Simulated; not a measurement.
# CdNi3N (Pm-3m): following an unstable mode, part 2 of 3

Aim: this structure of CdNi3N (Pm-3m) is to be tested for unstable modes, and one is followed downhill.

DFT PBEsol, scalar-relativistic, plane waves, PAW; PAW set soft_1.

So far, highest frequency on the path or at a solved wavevector (cm⁻¹): step 2 (phonons on a q mesh) 591. Also lowest frequency on the path (cm⁻¹): step 2 -58.1.

### Step 6. Relaxation from the frozen mode

Starting from the lowest point found, all atoms and the cell are let go, so that strain and other modes of the same symmetry can join in.

File input.yaml:

```yaml
crystal:
  lattice:
    - [3.7969817204, 3.7969817204, 0.0]
    - [3.7969817204, 0.0, 3.7969817204]
    - [3.7969817204, 0.0, -3.7969817204]
  atoms:
    - { symbol: Cd, position: [-0.0062976985, 0.0062976985, 0.0] }
    - { symbol: Cd, position: [0.0062976985, 0.4937023015, 0.5] }
    - { symbol: Ni, position: [0.507449146, -0.007449146, 0.5] }
    - { symbol: Ni, position: [0.492550854, 0.507449146, 0.0] }
    - { symbol: Ni, position: [0.0, -0.003724573, 0.496275427] }
    - { symbol: Ni, position: [0.0, 0.503724573, 0.003724573] }
    - { symbol: Ni, position: [0.5, -0.003724573, 0.996275427] }
    - { symbol: Ni, position: [0.5, 0.503724573, 0.503724573] }
    - { symbol: "N", position: [0.5, 0.25, 0.75] }
    - { symbol: "N", position: [0.5, 0.75, 0.25] }
kpoints:
  mp_grid: { grid: [10, 10, 10] }
hamiltonian:
  xc: pbesol
  pseudopotentials: { kind: paw, paw: { folder: soft_1 }, xc_functional: pbe }
scf:
  occupations: { method: methfessel_paxton, width: 0.2 }
output:
  forces: true
  stress: true
  eigenvalues: true
relax:
  adjacent_minimum: "off"
  f_tol: 0.002
  max_steps: 120
  cell: { stress_tol: 0.03 }
```

On the command line:

```console
$ dft run input.yaml --threads 4 --pin off --max-ram 10240MiB --backend cpu --events-out ev --progress --plain --runs-dir out
```

Numbers of over 12 decimals in the logs are rounded to 6 here.

Log:

```text
[...]
Crystal: 10 atoms, lattice volume = 109.483 Å³
Basis set: ecut = 420 eV, 2109 PW (Γ), exchange–correlation on 72×72×72 points (8 copies of the dense FFT grid, shifted against one another)
Bands: 95, of which v1, the nominal top of the filled ones, is band 79 counted from 1 (78 counted from 0)
Symmetry: 8 space group operations
[...]
k-points: 171 of 1000
[...]
SCF iter   1: F=—  HF=-51958.777286 eV  |F-HF|=—  |Δ(HF+E_count)|=         —  Δρ=1.12e-1  dr2=1.05e1  ethr=3.10e-3  ⟨swp⟩=5.0  Hψ=48785  notcnv=0  defer=126
[...]
SCF iter  10: F=-51956.565569 eV  HF=-51956.565569 eV  |F-HF|=9.52e-9  |Δ(HF+E_count)|=   8.42e-8  S|Δr|=    0.00e0  Δρ=2.96e-6  dr2=9.94e-9  ethr=6.33e-11  ⟨swp⟩=9.9  Hψ=73835  notcnv=0
SCF 1 converged in 10 iterations: F = -51956.565569 eV  dr2 = 9.94e-9
[...]
relax step   1: F+E_penalty+E_count = -51956.56556930 eV  Δ(F+E_penalty+E_count) = +0.000e0 eV  max|allowed force component| = 3.318e-2 eV/Å  Δτ_max = 0.0000 Å  P = -0.011 GPa  Ω = 109.483 Å³  (10 SCF iters, dr2 threshold 1.00e-7 eV, accepted)
Crystal: 10 atoms, lattice volume = 109.478 Å³
[...]
iter 1 solved again at ethr=1.19e-8 eV; its pass at ethr=3.10e-3 eV (dr2=1.88e-5 eV) is discarded
[...]
SCF iter   4: F=-51956.565920 eV  HF=-51956.565920 eV  |F-HF|=6.26e-9  |Δ(HF+E_count)|=   1.94e-8  S|Δr|=    0.00e0  Δρ=5.25e-6  dr2=1.77e-8  ethr=4.35e-11  ⟨swp⟩=5.9  Hψ=64865  notcnv=0
SCF 2 converged in 4 iterations: F = -51956.565920 eV  dr2 = 1.77e-8
relax step   2: F+E_penalty+E_count = -51956.56592033 eV  Δ(F+E_penalty+E_count) = -3.510e-4 eV  max|allowed force component| = 1.452e-2 eV/Å  Δτ_max = 0.0048 Å  P = -0.007 GPa  Ω = 109.478 Å³  energy of the carried Pulay correction = +4.577e-6 eV  (4 SCF iters, dr2 threshold 6.88e-8 eV, accepted)
Crystal: 10 atoms, lattice volume = 109.466 Å³
[...]
SCF iter   7: F=-51956.566342 eV  HF=-51956.566342 eV  |F-HF|=2.13e-9  |Δ(HF+E_count)|=   2.94e-9  S|Δr|=    0.00e0  Δρ=1.73e-6  dr2=2.20e-9  ethr=8.34e-12  ⟨swp⟩=4.1  Hψ=56744  notcnv=0
SCF 3 converged in 7 iterations: F = -51956.566342 eV  dr2 = 2.20e-9
relax step   3: F+E_penalty+E_count = -51956.56634229 eV  Δ(F+E_penalty+E_count) = -4.220e-4 eV  max|allowed force component| = 2.159e-2 eV/Å  Δτ_max = 0.0069 Å  P = +0.012 GPa  Ω = 109.466 Å³  energy of the carried Pulay correction = +1.700e-5 eV  (7 SCF iters, dr2 threshold 1.32e-8 eV, accepted)
[...]
relax step   4: F+E_penalty+E_count = -51956.56699270 eV  Δ(F+E_penalty+E_count) = -6.504e-4 eV  max|allowed force component| = 2.731e-2 eV/Å  Δτ_max = 0.0144 Å  P = +0.037 GPa  Ω = 109.450 Å³  energy of the carried Pulay correction = +3.381e-5 eV  (7 SCF iters, dr2 threshold 2.91e-8 eV, accepted)
[...]
relax step   5: F+E_penalty+E_count = -51956.56717487 eV  Δ(F+E_penalty+E_count) = -1.822e-4 eV  max|allowed force component| = 1.391e-2 eV/Å  Δτ_max = 0.0037 Å  P = +0.017 GPa  Ω = 109.461 Å³  energy of the carried Pulay correction = +2.171e-5 eV  (6 SCF iters, dr2 threshold 4.66e-8 eV, accepted)
[...]
relax step   6: F+E_penalty+E_count = -51956.56720916 eV  Δ(F+E_penalty+E_count) = -3.429e-5 eV  max|allowed force component| = 1.116e-3 eV/Å  Δτ_max = 0.0026 Å  P = -0.001 GPa  Ω = 109.473 Å³  energy of the carried Pulay correction = +1.027e-5 eV  (5 SCF iters, dr2 threshold 1.21e-8 eV, accepted)
[...]
SCF iter   1: F=—  HF=-51956.567188 eV  |F-HF|=—  |Δ(HF+E_count)|=         —  Δρ=3.62e-6  dr2=6.08e-9  ethr=5.09e-8  ⟨swp⟩=3.2  Hψ=97520  notcnv=0
eigensolver tolerance schedule: the retry pair's looser diagonalisation over-reported the residual by 13217.45 of it (diagonalisation noise at 0.28 of the residual, at the tolerance the schedule requests for it); recorded, not acted on — ethr = c·dr2/N_el stays at c = 1.0e-1
SCF iter   2: F=—  HF=-51956.567182 eV  |F-HF|=—  |Δ(HF+E_count)|=   6.16e-6  S|Δr|=    0.00e0  Δρ=1.64e-6  dr2=1.70e-9  ethr=3.85e-12  ⟨swp⟩=3.6  Hψ=43076  notcnv=0
[...]
SCF iter   5: F=-51956.567182 eV  HF=-51956.567182 eV  |F-HF|=2.18e-11  |Δ(HF+E_count)|=    0.00e0  S|Δr|=    0.00e0  Δρ=8.76e-8  dr2=9.42e-12  ethr=1.00e-12  ⟨swp⟩=4.9  Hψ=61135  notcnv=0
SCF 7 converged in 5 iterations: F = -51956.567182 eV  dr2 = 9.42e-12
relax step   7: F+E_penalty+E_count = -51956.56718220 eV  Δ(F+E_penalty+E_count) = +2.696e-5 eV  max|allowed force component| = 1.133e-3 eV/Å  Δτ_max = 0.0000 Å  P = -0.001 GPa  Ω = 109.473 Å³  stress off target by 2.03e-3 GPa  SCF on the basis re-selected at this cell (its energy is not comparable with the rows above)  (5 SCF iters)
basis re-selected at this cell: Δ(F+E_penalty+E_count) = +2.696e-5 eV, ΔP = -0.000 GPa vs the last step (what re-selecting the basis moved, of the pressure what is left beyond the Pulay correction that the steps carried, after the strain that the cell walked since its last selection, with what the two solves' SCF thresholds leave and, on support functions, any second-order correction that the steps lacked; it is no m [...]
SCF converged after 5 iterations
[...]
Free energy (F): -51956.567182 eV
[...]
Internal energy: -51956.592287 eV  (E = F + TS)
E sigma→0 (E₀):  -51956.573458 eV
Entropy (-TS):   0.025105 eV (2.510 meV/atom)
Fermi energy:    18.023679 eV
Step filling:    the computed levels leave a gap of 0.0010 eV = 0.0 smearing widths at the electron count; against every level under it full and every level over it empty, smearing changes F+E_penalty+E_count by +12.728 meV and its σ→0 estimate by +6.452 meV
[...]
--- Forces (eV/Å), atoms counted from 1 ---
  atom   1  Cd     0.00000000    -0.00113287     0.00113287
  atom   2  Cd     0.00000000     0.00113287    -0.00113287
  atom   3  Ni     0.00000000    -0.00018485     0.00018485
  atom   4  Ni     0.00000000     0.00018485    -0.00018485
  atom   5  Ni     0.00029746     0.00000000     0.00000000
  atom   6  Ni    -0.00029746    -0.00000000    -0.00000000
  atom   7  Ni     0.00029746    -0.00000000     0.00000000
  atom   8  Ni    -0.00029746     0.00000000     0.00000000
  atom   9  N      0.00000000     0.00000000    -0.00000000
  atom  10  N      0.00000000    -0.00000000    -0.00000000
  max |Σ_I F_I| component: 8.67e-19 eV/Å
--- Stress (GPa, compression-positive) ---
       -0.001590       0.000000      -0.000000
        0.000000      -0.001224      -0.000803
       -0.000000      -0.000803      -0.001224
  P = ⅓ Tr σ = -0.0013 GPa (-0.013 kbar)
--- Band table (eV; the first three rows and the last of 171) ---
  k-point 0: bands = [... 75 lower, 17.3930, 17.3953, 17.3983, 17.4147, 17.6044, 19.0790, 19.0800, 19.1034, ... 12 higher]
  k-point 1: bands = [... 75 lower, 17.4040, 17.4141, 17.5586, 17.5668, 17.5862, 19.1290, 19.1377, 19.3006, ... 12 higher]
  k-point 2: bands = [... 75 lower, 17.4846, 17.4937, 17.5308, 17.8848, 17.8931, 19.3181, 19.3340, 19.6190, ... 12 higher]
  k-point 170: bands = [... 75 lower, 17.3886, 17.5353, 17.8151, 17.8697, 17.8796, 18.2522, 19.6707, 20.4209, ... 12 higher]
--- Relaxed structure (6 steps of the walk, 6 accepted, 1 SCFs on fresh bases) ---
  F+E_penalty+E_count = -51956.56718220 eV   max|allowed force component| = 1.133e-3 eV/Å   (the final SCF, on the basis selected at the relaxed cell)
  cell:  # Å, volume = 109.4726 Å³
    - [3.795267, 3.797665, -0.00190246]
    - [3.795267, -0.00190246, 3.797665]
    - [3.795267, 0.00190246, -3.797665]
  atoms:
    - { symbol: Cd, position: [-0.010979, 0.010979, 0.0] }
    - { symbol: Cd, position: [0.010979, 0.489021, 0.500000] }
    - { symbol: Ni, position: [0.511135, -0.011135, 0.5] }
    - { symbol: Ni, position: [0.488865, 0.511135, -5.551115123125783e-17] }
    - { symbol: Ni, position: [1.0842021724855044e-19, -0.00567791, 0.494322] }
    - { symbol: Ni, position: [0, 0.505678, 0.00567791] }
    - { symbol: Ni, position: [0.500000, -0.00567791, 0.994322] }
    - { symbol: Ni, position: [0.500000, 0.505678, 0.505678] }
    - { symbol: N, position: [0.5, 0.250000, 0.750000] }
    - { symbol: N, position: [0.500000, 0.750000, 0.250000] }
```

It took 3.2 min on 4 threads of Arm Neoverse V2, shared host; peak memory 1.5 GiB; 13 min of CPU time.

Relaxation path:

```csv
step,energy less that of the first step (eV),largest force component (eV/Å),pressure (GPa),volume (Å³)
1,0.0000,0.0332,-0.01,109.48
2,-0.0004,0.0145,-0.01,109.48
3,-0.0008,0.0216,0.01,109.47
4,-0.0014,0.0273,0.04,109.45
5,-0.0016,0.0139,0.02,109.46
6,-0.0016,0.0011,0.00,109.47
7*,-0.0016,0.0011,0.00,109.47
```

Relaxation steps marked * repeat the geometry before them on a plane-wave basis chosen anew for their cell, so energy and pressure can jump there.

Forces are held to the 8 operations that the run works with; a distortion that breaks them can't arise in this run.

```csv
"conventional cell, symmetrised",before,after,change
a (Å),5.370,5.368,-0.0 %
b (Å),7.594,7.591,-0.0 %
c (Å),5.370,5.373,+0.1 %
volume (Å³/atom),10.95,10.95,-0.0 %
```

The atoms that moved most (Å, as changes of fractional coordinates times the final cell):

```csv
atom,dx,dy,dz,length
Cd1,0.000,-0.018,0.018,0.025
Cd2,0.000,0.018,-0.018,0.025
Ni3,0.000,0.014,-0.014,0.020
Ni4,0.000,-0.014,0.014,0.020
Ni5,-0.015,0.000,0.000,0.015
Ni6,0.015,0.000,0.000,0.015
Ni7,-0.015,0.000,0.000,0.015
Ni8,0.015,0.000,0.000,0.015
```

Numbers from this step:

```
pressure : -0.001346 GPa
```

The distorted start has space group Imma; the relaxation ends in Imma.

### Step 7. The new phase in its own primitive cell

The relaxed structure is symmetrised, reduced to its primitive cell and relaxed tightly, as its phonons need.

input.yaml, the sections that differ from step 6:

```yaml
crystal:
  lattice:
    - [-2.6840093734, 3.7952674334, 2.6866998626]
    - [2.6840093734, -3.7952674334, 2.6866998626]
    - [2.6840093734, 3.7952674334, -2.6866998626]
  atoms:
    - { symbol: Cd, position: [0.760979037, 0.010979037, 0.75] }
    - { symbol: Cd, position: [0.239020963, 0.989020963, 0.25] }
    - { symbol: Ni, position: [0.7388651641, 0.4888651641, 0.25] }
    - { symbol: Ni, position: [0.2611348359, 0.5111348359, 0.75] }
    - { symbol: Ni, position: [0.2556779053, 0.5, 0.2556779053] }
    - { symbol: Ni, position: [0.7443220947, 0.5, 0.7443220947] }
    - { symbol: Ni, position: [0.2556779053, 0.0, 0.7556779053] }
    - { symbol: Ni, position: [0.7443220947, 0.0, 0.2443220947] }
    - { symbol: "N", position: [0.5, 0.5, 0.0] }
    - { symbol: "N", position: [0.0, 0.5, 0.5] }
relax:
  adjacent_minimum: "off"
  f_tol: 0.001
  max_steps: 60
  cell: { stress_tol: 0.01 }
# kpoints, hamiltonian, scf, output: as in step 6
```

Log:

```text
[...]
Crystal: 10 atoms, lattice volume = 109.473 Å³
Basis set: ecut = 420 eV, 2109 PW (Γ), exchange–correlation on 72×72×72 points (8 copies of the dense FFT grid, shifted against one another)
Bands: 95, of which v1, the nominal top of the filled ones, is band 79 counted from 1 (78 counted from 0)
Symmetry: 8 space group operations
[...]
k-points: 171 of 1000
[...]
- { symbol: Ni, position: [0.738861, 0.488861, 0.25] }
    - { symbol: Ni, position: [0.261139, 0.511139, 0.75] }
    - { symbol: Ni, position: [0.255679, 0.5, 0.255679] }
    - { symbol: Ni, position: [0.744321, 0.5, 0.744321] }
    - { symbol: Ni, position: [0.255679, 0.0, 0.755679] }
    - { symbol: Ni, position: [0.744321, -8.326672684688674e-17, 0.244321] }
    - { symbol: N, position: [0.5, 0.5, 0] }
    - { symbol: N, position: [0, 0.5, 0.5] }
[key lines of the parts left out:]
SCF converged after 5 iterations
Free energy (F): -51956.567182 eV
Fermi energy:    18.023787 eV
P = ⅓ Tr σ = -0.0006 GPa (-0.006 kbar)
```

It took 80 s on 4 threads; peak memory 1.5 GiB.

Little changed from the start: no atom moved by 0.005 Å and no cell edge by 0.1 %.

This step gave:

| Property | Result |
| --- | --- |
| pressure | -6.32e-4 GPa |

The largest force component left is 0.46 meV/Å and the pressure is -0.001 GPa, within the tolerances set. The cell now holds 10.95 Å³/atom.

(Continued in part 3 of 3.)

[Logs are printed without paths, hosts, clocks, repeated set-up lines and the standing remarks that a program may print on its own settings, such as how far it seeks lower states.]

[Hosts, paths, dates, database ids (printed as entryN), source tags and the programs' standing remarks are cut or masked in the printed files.]
